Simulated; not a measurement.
# How TlBr (Pm-3m) expands on warming, part 4 of 4

How much does TlBr expand with temperature?

DFT RPBE, scalar-relativistic, plane waves, PAW.

So far. Step 2 (Probe on a coarse mesh): The start is under 3.3 GPa at this level and looks like an insulator or semiconductor on this mesh. Step 5 (Tight relaxation): The residual pressure is -4.7e-5 GPa, small enough for phonons. The relaxed cell has a = 4.203 Å (conventional setting).

**8. Phonons of the refused cell (continued)**

LO-TO term included. The phonon branches at the labelled points (cm⁻¹):

```
    point  branch 1  branch 2  branch 3  branch 4  branch 5  branch 6
        Γ       -30       -30         0         0         0        90
  halfway       -21       -21        10        10        38        89
        X       -15       -15        19        19        55        88
  halfway       -17       -11        14        28        50        71
        M       -25       -20        22        22        50        50
  halfway       -20         3        17        28        41        78
        Γ       -30       -30         0         0         0        90
  halfway        14        14        25        38        38        70
        R        29        29        29        66        66        66
  halfway        11        18        30        35        50        64
        X       -15       -15        19        19        55        88
jump to R        29        29        29        66        66        66
  halfway        16        27        27        43        58        58
        M       -25       -20        22        22        50        50
```

The phonon branches as a text plot (rows in cm⁻¹):

```
     87 |*********             ******                   **
     82 |         *           *      **                *
     77 |          *         *         *              *
     72 |                  **
     67 |                               *     **     *    *
     62 |           *     *              *****  *****     ***
     57 |       *    *   *                  *    **      * * *
     52 |      * ***  ***                  *      **  ***   * ***
     48 |     *     ***  ****                       **
     43 |    *               *           **        *         *
     38 |   *                           *           *
     33 |                     *        *
     28 |         ****    ******         **************   ****
     23 |  *     *    *****    *     ****  *      **  ***  ** ***
     18 | *   ****  **     ***  *   *    **        **  ***   *
     13 |    *    *                     *           **
      8 |* **      *          ** * *   *
      3 |**                  *  **                    *
     -2 |                         *                  *
     -7 |         *        **
    -12 |        *             *     **               ***     **
    -17 |    ****************                            *     **
    -22 |   *        ** **   ****   *                           *
    -27 |***           *        ****
         Γ      X      M          Γ            R        X|R     M
```

The phonon density of states has structure finer than the step of the table below, so its rows give means over 5 cm⁻¹, whole bins alone (the curve runs from -29.5 to 90.5 cm⁻¹). Peaks (cm⁻¹: height): -15.5: 0.105, 28.5: 0.259, 49.5: 0.146, 61.5: 0.0771.

Tetrahedra on 16 16 16, mean over bins of 1 cm⁻¹. The phonon density of states by wavenumber; means over each step:

wavenumber (cm⁻¹), phonon density of states (1/cm⁻¹/cell) and a bar:
```
      -25      0.011 
      -20      0.051 ##########
      -15      0.088 ###################
      -10      0.036 ######
       -5      0.025 ###
        0      0.024 ###
        5      0.034 ######
       10      0.056 ###########
       15      0.090 ####################
       20      0.117 ##########################
       25      0.132 ##############################
       30      0.108 ########################
       35      0.023 ###
       40      0.028 ####
       45      0.046 #########
       50      0.094 #####################
       55      0.037 ######
       60      0.050 ##########
       65      0.035 ######
       70      0.026 ####
       75      0.025 ####
       80      0.026 ####
       85      0.028 ####
```

No LO-TO term. The modes at Γ (shares of kinetic energy by element, %) (negative means imaginary):

```
mode  frequency (cm⁻¹)  symmetry  Tl %  Br %
   1             -29.6       T1u    28    72
   2             -29.6       T1u    28    72
   3             -29.6       T1u    28    72
   4               0.0       T1u    72    28
   5               0.0       T1u    72    28
   6               0.0       T1u    72    28
```

Displacements in mode 3 (-29.6 cm⁻¹), the largest set to 1:
```
Tl1  0.00 -0.26 -0.39
Br2  0.00  0.66  1.00
```

Phonopy on the run's constants, 13x13x13 mesh, Gaussian sigma 2.0 cm⁻¹. Table of modes by wavenumber; read off at these points; values in 1/cm⁻¹/cell:

```
wavenumber (cm⁻¹)       Br       Tl
           -37.50        0        0
           -35.00   1.2e-5   1.1e-6
           -32.50   2.5e-4   1.1e-4
           -30.00  0.00155   7.4e-4
           -27.50  0.00405  0.00223
           -25.00  0.00769  0.00506
           -22.50   0.0121   0.0130
           -20.00   0.0159   0.0370
           -17.50   0.0182   0.0701
           -17.20   0.0183   0.0731
           -16.40   0.0178   0.0757
           -15.00   0.0155   0.0671
           -12.50   0.0104   0.0484
           -10.00  0.00931   0.0462
            -7.50   0.0106   0.0271
            -5.00  0.00950   0.0184
            -2.50  0.00524   0.0138
             0.00  0.00189  0.00638
             2.50  0.00249   0.0110
             5.00  0.00605   0.0162
             7.50   0.0120   0.0174
            10.00   0.0223   0.0306
            12.50   0.0331   0.0594
            15.00   0.0370   0.0585
            17.50   0.0330   0.0496
            20.00   0.0420   0.0694
            22.50   0.0605   0.0815
            23.00   0.0621   0.0821
            25.00   0.0559   0.0886
            27.50   0.0458    0.102
            30.00   0.0326   0.0645
            32.50   0.0176   0.0173
            35.00   0.0216  0.00886
            37.50   0.0257  0.00534
            40.00   0.0192  0.00556
            42.50   0.0216   0.0125
            45.00   0.0313   0.0159
            47.50   0.0489   0.0264
            50.00   0.0600   0.0321
            52.50   0.0433   0.0199
            55.00   0.0319  0.00771
            57.50   0.0365  0.00305
            60.00   0.0438  0.00240
            62.50   0.0467  0.00273
            65.00   0.0363  0.00303
            67.50   0.0229  0.00262
            70.00   0.0220   0.0026
            72.50   0.0245  0.00291
            75.00   0.0222  0.00309
            77.50   0.0201  0.00299
            80.00   0.0240  0.00337
            82.50   0.0232  0.00380
            85.00   0.0225  0.00396
            87.50   0.0191  0.00379
            90.00  0.00826  0.00196
            92.50  0.00142   3.8e-4
            95.00   8.4e-5   2.3e-5
            97.50        0        0
```

The lowest solved frequency is -29.6 cm⁻¹, so the cell is unstable here and gives no valid free energy.

**9. What came out**

* lowest frequency at the solved wavevectors: -29.6 cm⁻¹

With imaginary harmonic modes at the relaxed cell the quasi-harmonic free energy is undefined, so no expansion is obtained for this phase at this level. The softest solved mode is 30i cm⁻¹ at q = (0, 0, 0), and 3 of 4 solved wavevectors carry a mode beyond 8i cm⁻¹. The starting cell comes from a crystallographic database, so the instability may belong to the level of theory or to the 0 K harmonic picture and not to the crystal; this functional changes the volume by +18 % against that cell. The log warns that the k-mesh is coarse for the response calculation and asks for a check on a denser one. The PAW files were made for PBE and are used here under another functional, for which the program regenerates the frozen cores. The cell of these runs is 18 % larger in volume than the database cell, so they may describe another state of the crystal than the one measured.

Measured cost of this study's runs, whether or not they are used above (RPBE, TlBr, 2 atoms, cutoff 420 eV), all on 4 threads of Intel Xeon 6975P-C (Granite Rapids), shared host:

| run | k-mesh | q-mesh | runs | wall time |
| --- | --- | --- | --- | --- |
| SCF | 4×4×4 | – | 1 | 0.28 s |
| cell relaxation | 8×8×8 | – | 1 | 2 s |
| cell relaxation | 6×6×6 | – | 2 | 1.1 to 1.5 s each |
| DFPT phonons | 6×6×6 | 2×2×2 | 1 | 12 s |

[Logs are printed without paths, hosts, clocks, repeated set-up lines and the standing remarks that a program may print on its own settings, such as how far it seeks lower states.]

[Hosts, paths, dates, database ids (printed as entryN), source tags and the programs' standing remarks are cut or masked in the printed files.]

[A step with changed settings may run another functional than the one named; its input shows which.]
